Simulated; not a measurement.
# Lattice dynamics of InAs (F-43m), part 2 of 2

How does InAs (F-43m) vibrate, and is this structure a minimum?

DFT PBEsol, scalar-relativistic, plane waves, PAW; PAW set soft_1.

So far. Step 3 (Tight relaxation): The forces vanish by symmetry and the pressure is 0.008 GPa, within the tolerances set. The cell now holds 28.19 Å³/atom. Step 4 (Linear response at the zone centre): Before it was imposed, the acoustic sum rule was missed by 5.2e-5 eV/Å². Small misses are needed for a sound result but don't prove that mesh and cutoff are converged. The lowest optical mode is real, 208 cm⁻¹. The relaxed cell has a = 6.087 Å (conventional setting).

The database entry behind the starting cell differs from later determinations by our own check (about 0.4 % short), so it need not match the best structure at ambient conditions.

## (5) The dispersion

Stability and thermal properties need the whole zone. Linear response on a 4×4×4 q mesh gives force constants as far as a supercell of that size would.

input.yaml

```yaml
crystal:
  lattice:
    - [0.0, 3.0435397065, 3.0435397065]
    - [3.0435397065, 0.0, 3.0435397065]
    - [3.0435397065, 3.0435397065, 0.0]
  atoms:
    - { symbol: In, position: [0.0, 0.0, 0.0] }
    - { symbol: As, position: [0.25, 0.25, 0.25] }
kpoints:
  mp_grid: { grid: [12, 12, 12] }
hamiltonian:
  xc: pbesol
  pseudopotentials: { kind: paw, paw: { folder: soft_1 }, xc_functional: pbe }
scf:
  occupations: { method: methfessel_paxton, width: 0.2 }
output:
  eigenvalues: true
phonons:
  method: dfpt
  qmesh: [4, 4, 4]
  temperatures: { t_max: 1000, t_step: 50 }
  qpath:
    path:
      - [[0.0, 0.0, 0.0], [-0.5, -0.5, 0.0], [-0.375, -0.375, 0.25]]
      - [[-0.375, 0.0, 0.375], [0.0, 0.0, 0.0], [0.0, 0.0, 0.5], [-0.5, -0.25, 0.25], [-0.5, -0.5, 0.0]]
    npoints: 10
```

Command:

```
$ dft run input.yaml --threads 4 --pin off --max-ram 10240MiB --backend cpu --events-out ev --progress --plain --runs-dir out
```

Numbers of over 12 decimals in the logs are rounded to 6 here.

Output:

```text
Warning: phonons: the dynamical matrix that this run interpolates holds no multipole term above the dipole-dipole one, and a site of this crystal is no centre of inversion, so its interpolated transverse optical and acoustic branches and sound speeds can stay off near Gamma, and the density of states and the thermodynamics with them. What a run solves at a wave vector of phonons.qpoints, Gamma apart, where the deck admits one, is free of this, and under fd what a larger phonons.supercell samples
[...]
Crystal: 2 atoms, lattice volume = 56.385 Å³
Basis set: ecut = 420 eV, 1067 PW (Γ), exchange–correlation on 60×60×60 points (8 copies of the dense FFT grid, shifted against one another)
Bands: 18, of which v1, the nominal top of the filled ones, is band 14 counted from 1 (13 counted from 0)
Symmetry: 24 space group operations
k-points: 72 of 1728 (time reversal used)
[...]
SCF iter   1: F=—  HF=-10338.986117 eV  |F-HF|=—  |Δ(HF+E_count)|=         —  Δρ=2.82e-2  dr2=3.59e-1  ethr=3.10e-3  ⟨swp⟩=5.1  Hψ=6534  notcnv=0
[...]
SCF iter  10: F=-10338.896389 eV  HF=-10338.896389 eV  |F-HF|=0.00e0  |Δ(HF+E_count)|=  1.82e-11  S|Δr|=    0.00e0  Δρ=2.27e-8  dr2=1.61e-13  ethr=1.00e-12  ⟨swp⟩=5.4  Hψ=5029  notcnv=0
SCF 1 converged in 10 iterations: F = -10338.896389 eV  dr2 = 1.61e-13
[...]
SCF iter   3: F=-10338.896389 eV  HF=-10338.896389 eV  |F-HF|=0.00e0  |Δ(HF+E_count)|=  1.82e-12  S|Δr|=    0.00e0  Δρ=4.38e-8  dr2=6.15e-13  ethr=1.00e-12  ⟨swp⟩=2.0  Hψ=3155  notcnv=0
SCF 2 converged in 3 iterations: F = -10338.896389 eV  dr2 = 6.15e-13
k-points: 280 of 1728 (irreducible under 4 space group operations, time reversal used)
[...]
SCF iter   3: F=-10338.896565 eV  HF=-10338.896565 eV  |F-HF|=3.64e-12  |Δ(HF+E_count)|=  5.46e-11  Δρ=1.97e-7  dr2=1.89e-11  ethr=1.00e-12  ⟨swp⟩=6.0  Hψ=20646  notcnv=0
WARN: a fill by count may have filled part of one level: at k-index 0 the highest filled band, 7.277212 eV, and the lowest empty band, 7.277212 eV, stand 5.329e-15 eV apart, within the solve's uncertainty, 1.000e-5 eV. If they are one level, whatever splits it, however little, can move the result. A smearing (`scf.occupations.method` with a `width`) well over the split that the run's distortions make, where the deck  [...]
SCF 3 converged in 3 iterations: F = -10338.896565 eV  dr2 = 1.89e-11
NSCF: frozen V_eff on 37 k-points
phonons: the run's symmetry doesn't show that the Born effective charges vanish, and it interpolates frequencies without the dipole-dipole term. In a polar insulator or semiconductor they then lack LO-TO splitting, and the branches near Gamma, sound speeds, density of states, thermodynamics and thermal conductivity can be off. Where the input admits it, phonons.dielectric: true or phonons.non_analytic_term supplies t [...]
[...]
DFPT response loops at q = (0, 0, 0) (fractional): preconditioner auto → Kerker (q_TF=auto, 2.428 Å⁻¹) (partly filled bands, converged f_vac=0.092); β = 1.00, the filter's whole step (`scf.mixing.beta` (0.50) is not read by the response loops under this deck's `scf.mixing.preconditioner`; to damp them name `kerker` or `kerker_dos`, under which they read `scf.mixing.beta`, and type it under 1.00, their step now; both keys bind the ground state too); Broyden in place of MSR1
[...]
SCF converged after 10 iterations
[...]
Free energy (F): -10338.896389 eV
[...]
Internal energy: -10338.896832 eV  (E = F + TS)
E sigma→0 (E₀):  -10338.896500 eV
Entropy (-TS):   0.000443 eV (0.222 meV/atom)
Fermi energy:    7.321092 eV
[...]
--- Band table (eV; the first three rows and the last of 72) ---
  k-point 0: bands = [... 10 lower, -4.4882, 6.8893, 7.2772, 7.2772, 7.2772, 11.1364, 11.1364, 11.1364]
  k-point 1: bands = [... 10 lower, -4.4177, 5.9342, 7.1880, 7.1880, 7.9895, 11.1505, 11.2689, 11.2689]
  k-point 2: bands = [... 10 lower, -4.2139, 4.7377, 6.9710, 6.9710, 8.4038, 11.4897, 11.5721, 11.5721]
  k-point 71: bands = [... 10 lower, -2.4979, 1.6285, 4.3780, 4.4615, 11.3742, 11.4840, 12.1527, 13.2544]
--- Phonons (Γ-DFPT): 2 representative perturbations + reference (Σ response iterations 6) ---
  ASR residual: 5.154e-5 → 0.000e0 eV/Å²; symmetrization residual: 1.410e-5 eV/Å²
  ASR residual per site (eV/Å²): 5.15e-5 4.10e-5
  Γ frequencies (cm⁻¹): 0.00 0.00 0.00 207.97 207.97 207.97
--- Phonons (arbitrary-q DFPT): 8 irreducible q on the 4×4×4 mesh ---
  q = [0.0000, 0.0000, 0.0000] (star 1, of the zone-centre solve; hermiticity 3.91e-6, symmetrization 2.94e-12): -0.00 -0.00 -0.00 207.97 207.97 207.97
  q = [0.0000, 0.0000, 0.2500] (star 8, 2 solved perturbations on 936 of 1728 k-point pairs; hermiticity 3.47e-6, symmetrization 1.05e-12): 34.69 34.69 96.37 208.50 208.50 219.34
[...]
q = [0.0000, 0.2500, 0.2500] (star 6, 4 solved perturbations in 1608 linear systems a pass and spin channel, the states on 510 of 1728 k-point pairs; hermiticity 3.50e-6, symmetrization 4.52e-13): 46.22 46.22 99.23 207.56 207.56 220.34
[...]
sum rule: each row above includes the acoustic sum rule's correction from the zone centre's row sums; it moved no ω² by more than (0.39 cm⁻¹)²
  mesh force constants: q→R imaginary residual 2.05e-18; ASR residual 5.154e-5 → 0.000e0 eV/Å²; symmetrization residual 7.994e-15 eV/Å²
  interpolated dispersion: 62 rows × 6 modes
  density of states and harmonic sums: on the 20×20×20 q-mesh, interpolated from the force constants of a 4×4×4 supercell (no non-analytic term)
  largest difference from the sums on the solved wave vectors: F 1.22e-2 eV, S 1.62e-5 and C_V 4.01e-6 eV/K
  zero-point energy: 0.052917 eV/cell   skipped modes (ω ≤ 0): 3   left out of the sums: 6.25e-5 of the cell's modes: C_V's classical limit lies that fraction below 3 k_B per atom; for a crystal, a wire or a layer, F and S can be off by more, and a phonons.interpolated_qmesh denser along its periods is the remedy for the sampling
```

Run time: 3.9 min. Hardware: 4 threads of Intel Xeon 6975P-C (Granite Rapids), shared host; peak memory 3.9 GiB.

This step gave:

- sum-rule residual before enforcement: 5.15e-5 eV/Å²
- lowest frequency on the path: 0 cm⁻¹
- highest frequency on the path or at a solved wavevector: 222.2 cm⁻¹
- mean frequency: 142.3 cm⁻¹
- Debye temperature (second moment): 295 K
- logarithmic mean frequency: 119.5 cm⁻¹
- lowest mode on the q mesh (acoustic modes at Γ apart): 34.69 cm⁻¹
- zero-point energy per atom: 26.46 meV
- heat capacity at 300 K: 23.79 J/(mol atoms K)
- vibrational entropy at 300 K: 39.43 J/(mol atoms K)
- edges of the widest gap between branches, on path and mesh: 164.5, 177.2 cm⁻¹

Frequencies (cm⁻¹) solved at each irreducible wavevector; negative means imaginary. Frequencies by wavevector, by row:

```tsv
q in reciprocal lattice units	star	mode 1	mode 2	mode 3	mode 4	mode 5	mode 6
0 0 0	1	0	0	0	208	208	208
0 0 0.25	8	34.7	34.7	96.4	208.5	208.5	219.3
0 0 -0.5	4	40.8	40.8	147.5	200.1	209.3	209.3
0 0.25 0.25	6	46.2	46.2	99.2	207.6	207.6	220.3
0 0.25 -0.5	24	49.3	66.9	135.4	192	208.5	218.5
0 0.25 -0.25	12	48	67.4	120.9	194.4	207.5	221.1
0 -0.5 -0.5	3	48.5	48.5	164.5	191.9	209.8	209.8
0.25 -0.5 -0.25	6	60.5	73.2	144.6	177.2	210.3	220.6
```

Interpolated from a 4×4×4 q mesh. The phonon branches at the labelled points (cm⁻¹):

```tsv
point	branch 1	branch 2	branch 3	branch 4	branch 5	branch 6
Γ	0	0	0	208	208	208
halfway	46	46	99	208	208	220
X	48	48	164	192	210	210
halfway	51	56	160	187	210	214
U	54	65	149	182	209	220
jump to K	54	65	149	182	209	220
halfway	39	61	101	206	208	219
Γ	0	0	0	208	208	208
halfway	35	35	96	208	208	219
L	41	41	148	200	209	209
halfway	52	64	137	187	209	219
W	61	73	145	177	210	221
halfway	55	61	155	184	210	216
X	48	48	164	192	210	210
```

The phonon branches as a text plot (rows in cm⁻¹):

```
    218 |  ******      **************     *****    ************
    208 |********************************************************
    199 |           *          *                ****
    190 |            ***    ***                     ***       ***
    181 |               ****                           *******
    171 |
    162 |           ****                                      ***
    153 |               ***                                 **
    144 |         **       *                    *****   ****
    134 |        *          *                  *     ***
    125 |                    **               *
    116 |       *              *             *
    106 |
     97 |      *                *           *
     88 |                        *
     79 |    **                            *
     69 |                  *****  **                   ******
     60 |   *          ****     *         *          ** *******
     51 |       ***************  *  *              *****      ***
     42 |  * ***               ** **     *   ********
     32 |   *                    *         **
     23 | **                      ****  * *
     14 | *                         **   *
      5 |*                           ****
         Γ           X  U|K            Γ         L        W     X
```

Tetrahedra on a 20×20×20 mesh, mean over bins of 2 cm-1. Interpolated from a 4×4×4 q mesh. Phonon density of states against wavenumber; read off at these points:

wavenumber (cm⁻¹), phonon density of states (1/cm⁻¹/cell) and a bar:
```
      1.0      0.000 
      7.0      0.000 
     13.0      0.001 
     19.0      0.002 
     25.0      0.005 
     31.0      0.008 
     37.0      0.015 #
     43.0      0.050 ###
     49.0      0.074 ####
     51.0      0.094 ######
     55.0      0.076 #####
     61.0      0.041 ##
     67.0      0.082 #####
     73.0      0.004 
     79.0      0.002 
     85.0      0.003 
     91.0      0.004 
     97.0      0.005 
    103.0      0.006 
    109.0      0.007 
    115.0      0.009 #
    121.0      0.012 #
    127.0      0.016 #
    133.0      0.024 #
    137.0      0.048 ###
    139.0      0.036 ##
    145.0      0.019 #
    151.0      0.008 
    157.0      0.004 
    163.0      0.001 
    169.0      0.000 
    175.0      0.000 
    181.0      0.023 #
    187.0      0.033 ##
    193.0      0.031 ##
    199.0      0.026 ##
    205.0      0.030 ##
    209.0      0.498 ##############################
    211.0      0.029 ##
    217.0      0.126 ########
    219.0      0.180 ###########
    223.0      0.001
```

The partial phonon density of states has structure finer than the step of the table below, so its rows give means over 5 cm⁻¹, whole bins alone (the curve runs from -10 to 239 cm⁻¹). Peaks (cm⁻¹: height): As 51.0: 0.0271, 209.1: 0.154, 218.5: 0.0939; In 51.0: 0.0585, 65.1: 0.0461, 137.1: 0.0317, 209.1: 0.0781, 218.5: 0.0382.

Phonopy on the run's constants, 17x17x17 mesh, Gaussian sigma 2.0 cm-1. Interpolated from a 4×4×4 q mesh. The partial phonon density of states by wavenumber; means over each step; values in 1/cm⁻¹/cell:

```tsv
wavenumber (cm⁻¹)	As	In
-5	6.4e-6	7.6e-6
0	3.7e-5	5.6e-5
5	4.8e-5	7.6e-5
10	3.1e-4	4.8e-4
15	4.5e-4	7.2e-4
20	0.00128	0.00204
25	0.00173	0.00282
30	0.00290	0.00488
35	0.00466	0.00812
40	0.0111	0.0203
45	0.0179	0.0347
50	0.0248	0.0527
55	0.0221	0.0504
60	0.0158	0.0372
65	0.0171	0.0415
70	0.00851	0.0205
75	0.00176	0.00349
80	7.4e-4	0.00128
85	0.00121	0.00214
90	0.00131	0.00238
95	0.00143	0.00266
100	0.00182	0.00352
105	0.00211	0.00423
110	0.00238	0.00509
115	0.00292	0.00658
120	0.00320	0.00793
125	0.00395	0.0109
130	0.00469	0.0153
135	0.00597	0.0256
140	0.00504	0.0278
145	0.00225	0.0171
150	9.0e-4	0.00836
155	4.1e-4	0.00488
160	1.3e-4	0.00262
165	1.9e-5	6.2e-4
170	1.3e-5	1.7e-5
175	0.00192	8.3e-5
180	0.0161	0.00136
185	0.0276	0.00418
190	0.0259	0.00601
195	0.0215	0.00652
200	0.0191	0.00728
205	0.0622	0.0311
210	0.115	0.0575
215	0.0570	0.0242
220	0.0720	0.0287
225	0.0105	0.00393
230	5.9e-5	2.0e-5
235	0	0
```

Second derivatives of the energy by pair, one row for each kind of neighbour of each atom listed. Each entry sums the pair over the periodic images of the supercell that the q mesh stands for, and in a polar crystal it holds the long-range dipole part too. Force constants by pair, by row:

```tsv
atom	neighbour	distance (Å)	third of the trace (eV/Å²)	along the pair's line (eV/Å²)
In1	itself	0	7.694	–
In1	As	2.636	-1.912	-5.026
In1	In	4.304	0.0119	-0.4068
In1	As	5.047	0.0033	0.0696
In1	In	6.087	-0.0172	-0.0418
In1	As	6.633	0.0061	0.1193
In1	In	7.455	-0.0224	-0.059
As2	itself	0	8.896	–
As2	In	2.636	-1.912	-5.026
As2	As	4.304	-0.0996	-0.3714
As2	In	5.047	0.0033	0.0696
As2	As	6.087	-0.0031	-0.0161
As2	In	6.633	0.0061	0.1193
As2	As	7.455	-0.0085	-0.0271
```

Harmonic thermodynamic functions per atom, from the density of states. Interpolated from a 4×4×4 q mesh. Thermodynamic functions, by row:

```tsv
T (K)	F_vib (meV/atom)	S (J/mol-atom/K)	C_V (J/mol-atom/K)
0	26.46	0	0
50	25.2	6.675	9.597
100	19.29	15.97	17.32
200	-5.07	30.02	22.48
300	-41.34	39.43	23.79
400	-85.95	46.35	24.28
500	-136.9	51.79	24.51
600	-193	56.27	24.64
700	-253.3	60.08	24.72
800	-317.3	63.38	24.77
900	-384.6	66.31	24.81
1000	-454.7	68.92	24.83
```

Harmonic mean-square displacement, third of the trace. Interpolated from a 4×4×4 q mesh. Mean square displacements, by row:

```tsv
T (K)	In1 U_eq (Å²)	As2 U_eq (Å²)
0	0.00184	0.00191
100	0.00491	0.00437
300	0.01385	0.01181
600	0.02753	0.02335
```

Symmetry leaves 8 wavevectors to solve. The lowest mode among them, the acoustic zeros apart, lies at q = (0, 0, 0.25) and is real, 34.7 cm⁻¹.

## (6) Isotope substitution

An isotope changes the mass and not the force constants, so no new electronic calculation is needed; the shifts show which modes move this element.

The same force constants with the mass of In changed from 114.818 to 112.904 u (phonopy, no LO-TO term). Both lists are sorted by frequency; levels can cross, so a row need not hold one and the same mode. Modes under 3 cm⁻¹ are left out. Isotope shifts, by row:

```tsv
q	rank	natural mass (cm⁻¹)	changed mass (cm⁻¹)
0 0 0	4	208	208.7
0 0 0	5	208	208.7
0 0 0	6	208	208.7
0 0 0.25	1	34.69	34.88
0 0 0.25	2	34.69	34.88
0 0 0.25	3	96.37	96.9
0 0 0.25	4	208.5	209.2
0 0 0.25	5	208.5	209.2
0 0 0.25	6	219.3	220
0 0 -0.5	1	40.79	41.01
0 0 -0.5	2	40.79	41.01
0 0 -0.5	3	147.5	148.6
0 0 -0.5	4	200.1	200.3
0 0 -0.5	5	209.3	209.9
0 0 -0.5	6	209.3	209.9
0 0.25 0.25	1	46.22	46.48
0 0.25 0.25	2	46.22	46.48
0 0.25 0.25	3	99.23	99.76
0 0.25 0.25	4	207.6	208.1
0 0.25 0.25	5	207.6	208.1
0 0.25 0.25	6	220.3	221
```

A mode of this element alone would shift by +0.84 %. The highest zone-centre frequency without the field goes from 208.0 to 208.7 cm⁻¹ (+0.3 %). The product of the frequency ratios over all optical modes at Γ is 1.010; the product rule, (m/m′)^(3k/2) (M′/M)^(3/2) with k = 1 such atoms and M the mass of the cell, gives 1.010.

## (7) Summary of results

* space group after relaxation (within 0.01 Å): F-43m
* volume per atom: 28.2 Å³
* electronic character: no gap on this mesh
* highest optical mode at the zone centre (no LO-TO term): 208 cm⁻¹
* lowest optical zone-centre mode: 208 cm⁻¹
* lowest mode on the q mesh (acoustic modes at Γ apart): 34.7 cm⁻¹
* highest frequency on the path or at a solved wavevector: 222 cm⁻¹
* zero-point energy per atom: 26.5 meV
* heat capacity at 300 K: 23.8 J/(mol atoms K)
* vibrational entropy at 300 K: 39.4 J/(mol atoms K)
* Debye temperature (second moment): 295 K
* imaginary modes on the 4×4×4 q mesh: none

The structure is a minimum as far as tested: no mode is imaginary at the 8 irreducible wavevectors of the 4×4×4 mesh, and the softest away from the acoustic zeros lies at 35 cm⁻¹. The optical modes at Γ form one degenerate level at 208 cm⁻¹. On the path and the mesh, the widest gap between branches runs from 164 to 177 cm⁻¹. Where the functional closes the gap at Γ, the partly filled states at that one point of a Γ-centred mesh soften the zone-centre modes by up to a few per cent. With no gap, or one that is small against the smearing, the frequencies hang on the k mesh and the smearing, most of all near Kohn anomalies. A semilocal functional can close a gap that the real compound would have, so the metallic treatment may be an artefact of the level. The PAW files were made for PBE and serve the other functionals too. These are harmonic frequencies at zero temperature: anharmonic shifts, linewidths and thermal expansion are left out.

[Logs are printed without paths, hosts, clocks, repeated set-up lines and the standing remarks that a program may print on its own settings, such as how far it seeks lower states.]

[Hosts, paths, dates, database ids (printed as entryN), source tags and the programs' standing remarks are cut or masked in the printed files.]
